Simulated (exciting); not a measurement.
Consider Mg3ZnO4, space group R-3m.

```xyz
8
Lattice="1.5128 0.8734 9.8562 -1.5128 0.8734 9.8562 0.0000 -1.7468 9.8562" Properties=species:S:1:pos:R:3 pbc="T T T"
Zn    0.0000    0.0000    0.0000
Mg    0.0000    0.0000    7.3856
Mg    0.0000    0.0000   14.7842
Mg    0.0000    0.0000   22.1829
O     0.0000    0.0000    3.6982
O     0.0000    0.0000   11.1330
O     0.0000    0.0000   18.4354
O     0.0000    0.0000   25.8703
```

Absorber: atom 6, with 3 Mg at 2.12 Å and 3 Zn at 2.16 Å (octahedral, site symmetry 3m). Method: exciting, all-electron LAPW+lo, LDA, exchange and screened direct term (singlet BSE), 3×3×3 shifted k points, 28 conduction bands, |G+q| up to 3 bohr⁻¹, full RPA screening with nempty = 55, Lorentzian half width 0.45 eV.

Q: What does the O K spectrum look like, and is there a bound core exciton?

Bound core exciton? Yes on this mesh: the first bright state (over 5 % of the brightest) lies at -1.28 eV from the Kohn–Sham onset and at -2.04 eV from the lowest bare transition of its own mesh. Maxima (height): 0.1 eV (0.69), 0.7 eV (0.75), 2.1 eV (0.54), 3.7 eV (0.75), 4.7 eV (0.82) and 11.3 eV (0.26).

Energy from the Kohn–Sham onset, core level to the lowest empty state found on the meshes used; Im ε in relative units:

```tsv
E (eV)	Im ε
-5.0	0.02
-4.5	0.02
-4.0	0.03
-3.5	0.03
-3.0	0.04
-2.5	0.06
-2.0	0.11
-1.5	0.22
-1.0	0.28
-0.5	0.44
0.0	0.68
0.5	0.70
1.0	0.71
1.5	0.52
2.0	0.54
2.5	0.51
3.0	0.57
3.5	0.71
4.0	0.73
4.5	0.79
5.0	0.79
5.5	0.64
6.0	0.47
6.5	0.31
7.0	0.22
7.5	0.19
8.0	0.15
8.5	0.13
9.0	0.14
9.5	0.15
10.0	0.16
10.5	0.19
11.0	0.24
11.5	0.25
12.0	0.18
12.5	0.13
13.0	0.11
13.5	0.10
14.0	0.10
14.5	0.09
15.0	0.08
15.5	0.08
16.0	0.10
```

With 27 k points the binding energies are rough, and fine structure above the first lines is partly noise of the mesh. The kernel cutoff is low for a compact core orbital, so the effect of exchange is a lower bound. The zero comes from the unshifted 3×3×3 ground-state mesh; it is exact only where the band minimum lies on that mesh. The Kohn–Sham onset, 503 eV, is no photon energy: the scale needs a rigid shift. Bands and screening come from semilocal DFT, whose small gap overscreens. Vibrations and energy-dependent lifetimes are left out. The structure is a Materials Project entry, computed there, and may be a hypothetical form.

Wall times in the study that this comes from, which may hold more runs than are used here (exciting, LDA, LAPW, Mg3ZnO4, 8 atoms, k-mesh 3×3×3), all on 4 MPI ranks of Intel Xeon at 2.70GHz, shared host:

| run | empty bands | runs | wall time |
| --- | --- | --- | --- |
| SCF | – | 2 | 2.1 to 2.6 min each |
| core-level BSE | 28 | 1 | 33 min |

Each time is that of one step. Some steps read the files of earlier runs, which need not all be listed here.

[Banner, clock and machine lines of the logs are left out without a mark of their own.]

[Logs are printed without paths, hosts, clocks, repeated set-up lines and the standing remarks that a program may print on its own settings, such as how far it seeks lower states.]

[Hosts, paths, dates, database ids (printed as entryN), source tags and the programs' standing remarks are cut or masked in the printed files.]
